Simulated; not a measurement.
# H_i (antibonding, by C) in C (Fd-3m): charge-transition levels and formation energies

Aim: at which Fermi levels does H_i (antibonding, by C) in C (Fd-3m) change its charge? The model is a cell of 128 host atoms with 1 H put in.

Method: place-levels on PBEsol runs: charge-transition levels and formation energies with image-charge correction and potential alignment at the atomic sites; PAW set soft_1.

**Measured values to reproduce.**

“Fermi level pinning by defects can explain the large reported carbon 1s binding energy variations in diamond” (2019, arxiv:1902.02958) quotes from earlier work for C, diamond (bulk crystal): band gap (band gap, experimental literature value) 5.5 eV [literature value quoted in passing in the introduction; temperature not stated].

Most raw output is cut from this account.

**1. The structure**

The cell holds 129 atoms: 128 C and 1 H. Cell: a = 10.052 Å, b = 10.052 Å, c = 10.052 Å, α = 60.0°, β = 60.0°, γ = 60.0°. It derives from C (space group Fd-3m). Nearest the centre at fractional (0.634, 0.455, 0.455): H129 at 0.00 Å, C85 at 1.10 Å, C86 at 1.57 Å, C84 at 1.57 Å, C78 at 1.57 Å, C117 at 1.74 Å, C115 at 1.74 Å, C109 at 1.74 Å.

The host's dielectric constants go in as inputs: 5.87 for the electrons alone, 5.87 with the ions, from a response run on this crystal (DFPT, PBEsol) at that run's own cell.

The cell's shortest repeat is 10.1 Å.

**2. Charge states**

A transition level is the Fermi level at which two charge states cost the same, so each charge needs its own total energy, at its own relaxed structure.

Random displacements of about 0.05 Å break the site symmetry at the start, so that the relaxation can reach a distorted minimum if there is one. Forces are taken at one point at (¼, ¼, ¼). The cell holds 1 electron more than the neutral one, with a uniform background that keeps it neutral on the whole.

The sampling was tested on the host first: at the k-points planned (1x1x1 shifted 0.25 0.25 0.25) its energy lies 0.034 eV an atom from the dense-mesh value, so the final energies take a denser sampling.

One state's input; the others differ in charge, spin, start and seed, and in occupations where the table says so.

Contents of qm1.relax/input.yaml:

```yaml
crystal:
  lattice:
    - [0.0, 7.10752372, 7.10752372]
    - [7.10752372, 0.0, 7.10752372]
    - [7.10752372, 7.10752372, 0.0]
  atoms:
    - { symbol: C, position: [0.0, 0.0, 0.0] }
    - { symbol: C, position: [0.0625, 0.0625, 0.0625] }
[... 51 atom lines left out ...]
    - { symbol: C, position: [0.3125, 0.5625, 0.5625] }
[... 22 atom lines left out ...]
    - { symbol: C, position: [0.5, 0.25, 0.5] }
    - { symbol: C, position: [0.5625, 0.3125, 0.5625] }
    - { symbol: C, position: [0.5, 0.25, 0.75] }
    - { symbol: C, position: [0.5625, 0.3125, 0.8125] }
[... 2 atom lines left out ...]
    - { symbol: C, position: [0.5, 0.5, 0.25] }
    - { symbol: C, position: [0.5625, 0.5625, 0.3125] }
    - { symbol: C, position: [0.5, 0.5, 0.5] }
    - { symbol: C, position: [0.5625, 0.5625, 0.5625] }
    - { symbol: C, position: [0.5, 0.5, 0.75] }
[... 3 atom lines left out ...]
    - { symbol: C, position: [0.5, 0.75, 0.25] }
    - { symbol: C, position: [0.5625, 0.8125, 0.3125] }
    - { symbol: C, position: [0.5, 0.75, 0.5] }
[... 14 atom lines left out ...]
    - { symbol: C, position: [0.8125, 0.3125, 0.3125] }
    - { symbol: C, position: [0.75, 0.25, 0.5] }
    - { symbol: C, position: [0.8125, 0.3125, 0.5625] }
[... 4 atom lines left out ...]
    - { symbol: C, position: [0.75, 0.5, 0.25] }
    - { symbol: C, position: [0.8125, 0.5625, 0.3125] }
    - { symbol: C, position: [0.75, 0.5, 0.5] }
[... 11 atom lines left out ...]
    - { symbol: H, position: [0.634029, 0.455324, 0.455324] }
  host:
    repeats: [4, 4, 4]
    atoms:
      - { symbol: C, position: [0.0, 0.0, 0.0] }
      - { symbol: C, position: [0.25, 0.25, 0.25] }
total_charge: -1
basis:
  ecutwfc: 420
  xc_grid: 2
hamiltonian:
  xc: pbesol
  pseudopotentials: { kind: paw, paw: { folder: soft_1 }, xc_functional: pbe }
kpoints:
  mp_grid: { grid: [1, 1, 1], shift: [0.25, 0.25, 0.25] }
scf:
  occupations: { method: fixed }
  max_iter: 60
output:
  forces: true
  charged_corrections:
    epsilon: 5.87
    static_epsilon: 5.87
    defect_position: [0.634029, 0.455324, 0.455324]
relax:
  f_tol: 0.02
  max_steps: 80
  random_displacement: { amplitude: 0.05, seed: 636 }
checkpoint:
  write: "../qm1.relax.run"
  compress: false
  write_wavefunctions: true
  write_every: 100000
```

Command:

```
$ dft run input.yaml --threads 4 --pin off --max-ram 7536MiB --backend cpu --events-out ev --progress --plain --runs-dir out
```

The relaxed structure is kept and the sampling changed to a 2×2×2 shifted mesh.

The run of this state that the levels use, under PBEsol:

Contents of qm1.point/input.yaml:

```yaml
crystal:
  checkpoint: "../qm1.relax.run"
  host: checkpoint
total_charge: -1
basis:
  ecutwfc: 420
  xc_grid: 2
hamiltonian:
  xc: pbesol
  pseudopotentials: { kind: paw, paw: { folder: soft_1 }, xc_functional: pbe }
kpoints:
  mp_grid: { grid: [2, 2, 2], shift: [0.5, 0.5, 0.5] }
scf:
  occupations: { method: fermi_dirac, width: 0.01 }
  max_iter: 60
output:
  forces: true
  eigenvalues: true
  charged_corrections:
    epsilon: 5.87
    static_epsilon: 5.87
    defect_position: [0.634029, 0.455324, 0.455324]
  eigenstates: { localisation: true }
  populations: true
  band_densities: [{ bands: [v1, v1] }, { bands: [c1, c1] }]
  write_density: true
  write_potential: true
  volumetric_format: npy
  elf: true
checkpoint:
  read: "../qm1.relax.run"
  write: "../qm1.point.run"
  compress: false
  write_wavefunctions: false
  write_every: 100000
```

Relaxations under PBEsol at one point at (¼, ¼, ¼); times on 4 threads of Arm Neoverse V2, shared host:

```tsv
charge	moment (μB)	occupations	outcome	steps	largest displacement against the far atoms (Å)	time
−1	0	fixed	converged	8	0.33	88 s
0	1	fixed	converged	6	0.44	2.4 min
+1	0	fixed	converged	15	0.71	2.7 min
```

Single points under PBEsol at a 2×2×2 shifted mesh; times on 4 threads of Arm Neoverse V2, shared host:

```tsv
charge	moment (μB)	occupations	outcome	time
−1	0	fermi-dirac	converged	79 s
0	1	fermi-dirac	converged	3.6 min
+1	0	fermi-dirac	converged	1.8 min
```

Distances (Å) from H129 to the nearest atoms after relaxation with PBEsol:

```tsv
charge	moment (μB)	1.	2.	3.	4.	5.	6.
−1	0	C 1.11	C 1.62	C 1.62	C 1.63	C 1.75	C 1.75
0	1	C 1.54	C 1.54	C 1.54	C 1.55	C 1.80	C 1.80
+1	0	C 1.16	C 1.16	C 1.68	C 1.68	C 2.06	C 2.06
```

**3. place-levels, PBEsol**

A charged cell interacts with its images and the background, and its potential has another zero than the host's. place-levels removes the first by a point-charge model, screened by the static dielectric constant since the ions have relaxed around the charge, and the second by comparing potentials at atoms far from the defect.

The host is a run of the defect-free crystal in the same cutoffs, grids and k-points, so that basis and sampling errors cancel in part in the differences. The host is run in a cell of 2 atoms on a matching mesh. Its band edges are searched through the zone by a band path, so the gap is smaller than, or equal to, that on the mesh. Chemical potentials are energies per atom of H (H2 molecule), run with the same functional and cutoff.

Contents of levels.point.yaml:

```yaml
host:
  run: host.point.run
states: [qm1.point.run, q0_M1.point.run, qp1.point.run]
geometry_from:
  qm1.point.run: qm1.relax.run
  q0_M1.point.run: q0_M1.relax.run
  qp1.point.run: qp1.relax.run
  host.point.run: host.relax.run
chemical_potentials:
  H:
    energy: -15.609228
    dataset: "<sha256 of the dataset>"
epsilon: 5.87
static_epsilon: 5.87
vertical:
  - { from: qm1.point.run, to: qm1.point_neutral.run }
  - { from: qp1.point.run, to: qp1.point_neutral.run }
```

Command:

```
$ dft place-levels levels.point.yaml -- --threads 4 --pin off --max-ram 7536MiB
```

It took 0.46 s on 4 threads of Arm Neoverse V2, shared host.

Levels between the charges placed, in eV above the valence top:

```tsv
	gap (eV)	(+1/0)	(0/−1)
PBEsol	4.02	2.09	3.29
```

Corrections by state:

```tsv
charge	moment (μB)	image terms and alignment (eV)	band filling (eV)	ε used	over the lowest of its charge, as the program ranks them, band filling apart (eV)
+1	0.0	0.407	-	5.87	0.000
0	1.0	0.000	-	-	0.000
−1	0.0	0.333	-	5.87	0.000
```

The charged structures listed were also run neutral, and place-levels reads from each pair, by the potential or the spins, how wide the charge is by which they differ; that can be the carrier of either run.

```tsv
charge	rms radius (Å)	spread where it is widest against the cell (Å)	wide from (Å)	reading
+1	1.2	0.73	1.42	narrow
−1	2.4	1.99	1.42	wide
```

The neutral runs of these pairs need not share the spin of the lowest neutral state, and very wide values only mean spread over the cell.

From the program's caveats on the states, each cut to its opening words:

- charge −1: it parts from the run at its places by a charge that spreads by about 2 Å along one vector (1.4 Å or more is wide), by its potential at epsilon 5.87, taken for [...]

Chemical potentials of the elements' reference phases, run alike. Formation energies (elemental references), with the Fermi level at the valence top and at the conduction bottom (gap 4.02 eV):

```tsv
charge	at valence top (eV)	at conduction bottom (eV)	correction included (eV)
+1	3.86	7.88	0.41
0	5.95	5.95	0.00
−1	9.24	5.22	0.33
```

Fermi level (eV), lowest formation energy (eV) and a bar from the least value:
```
     0.00       3.86 
     0.37       4.23 #####
     0.73       4.59 ##########
     1.10       4.96 ################
     1.46       5.32 #####################
     1.83       5.69 ##########################
     2.19       5.95 ##############################
     2.56       5.95 ##############################
     2.92       5.95 ##############################
     3.29       5.95 ##############################
     3.65       5.58 #########################
     4.02       5.22 ####################
```

**4. The same at the relaxations' own k-points**

The relaxations' own energies give the levels at their sampling, for comparison.

Contents of levels.relax_mesh.yaml:

```yaml
host:
  run: host.relax.run
states: [qm1.relax.run, q0_M1.relax.run, qp1.relax.run]
chemical_potentials:
  H:
    energy: -15.609228
    dataset: "<sha256 of the dataset>"
```

Command:

```
$ dft place-levels levels.relax_mesh.yaml -- --threads 4 --pin off --max-ram 7536MiB
```

The job ended after 0.15 s (4 threads).

Levels between neighbouring charges, in eV above the valence top:

```tsv
	gap (eV)	(+1/0)	(0/−1)
one point at (¼, ¼, ¼)	4.01	1.99	3.14
a 2×2×2 shifted mesh	4.02	2.09	3.29
```

Going from one point at (¼, ¼, ¼) to a 2×2×2 shifted mesh moves the levels that carry no band-filling term by up to 0.15 eV and formation energies against the elements by up to 0.26 eV.

**5. What came out**

* gap of the host: 4.02 eV (PBEsol)
* level (plus 1/0): 2.09 eV above the valence top
* level (0/minus 1): 3.29 eV above the valence top
* lowest of the charges placed, just above the valence top (0.02 eV): +1
* lowest of the charges placed, just below the conduction bottom (0.02 eV): −1
* lowest formation energy at mid-gap of the charges run, elemental references: 5.87 eV

In words: Of the charges placed (−1, 0 and +1), the lowest changes at 2.09 eV (+1/0) and 3.29 eV (0/−1) above the valence top, in a gap of 4.02 eV. Charges above +1 and below −1 were not placed, so these runs say nothing of levels that involve them. States placed: +1 at 0 μB; 0 at 1 μB; −1 at 0 μB. Other spin states or structures, where not listed, weren't placed. H is taken at its element; compounds, which aren't counted here, bound the chemical potentials and would shift these formation energies. Going from one point at (¼, ¼, ¼) to a 2×2×2 shifted mesh moves the levels that carry no band-filling term by up to 0.15 eV and formation energies against the elements by up to 0.26 eV. What this leaves open: PBEsol makes the gap too small and tends to spread out bound carriers; force components of up to 0.27 eV/Å remain in a run at the final settings.

Computed beside measured:

```
                             quantity  measured           PBEsol
band gap (least gap of the host) (eV)       5.5  4.02 (-1.48 eV)
```

Measured values from arxiv:1902.02958 (2019).

Verdict: The band gap is off by -1.48 eV: a clear miss. Local and semilocal functionals usually give gaps below the measured ones. Zero-point and thermal motion shift the measured gap.

[Logs are printed without paths, hosts, clocks, repeated set-up lines and the standing remarks that a program may print on its own settings, such as how far it seeks lower states.]

[Hosts, paths, dates, database ids (printed as entryN), source tags and the programs' standing remarks are cut or masked in the printed files.]

[Where a table of states has a column of steps, it counts the stored structures, which are thinned; the runs took as many ionic steps or more.]

[A defect's name tells the site on which it was built; relaxed atoms can leave that site.]

[For some hosts the program warned that the k-mesh of the response run may be too coarse for force constants and the static dielectric constant; such warnings are not shown here.]
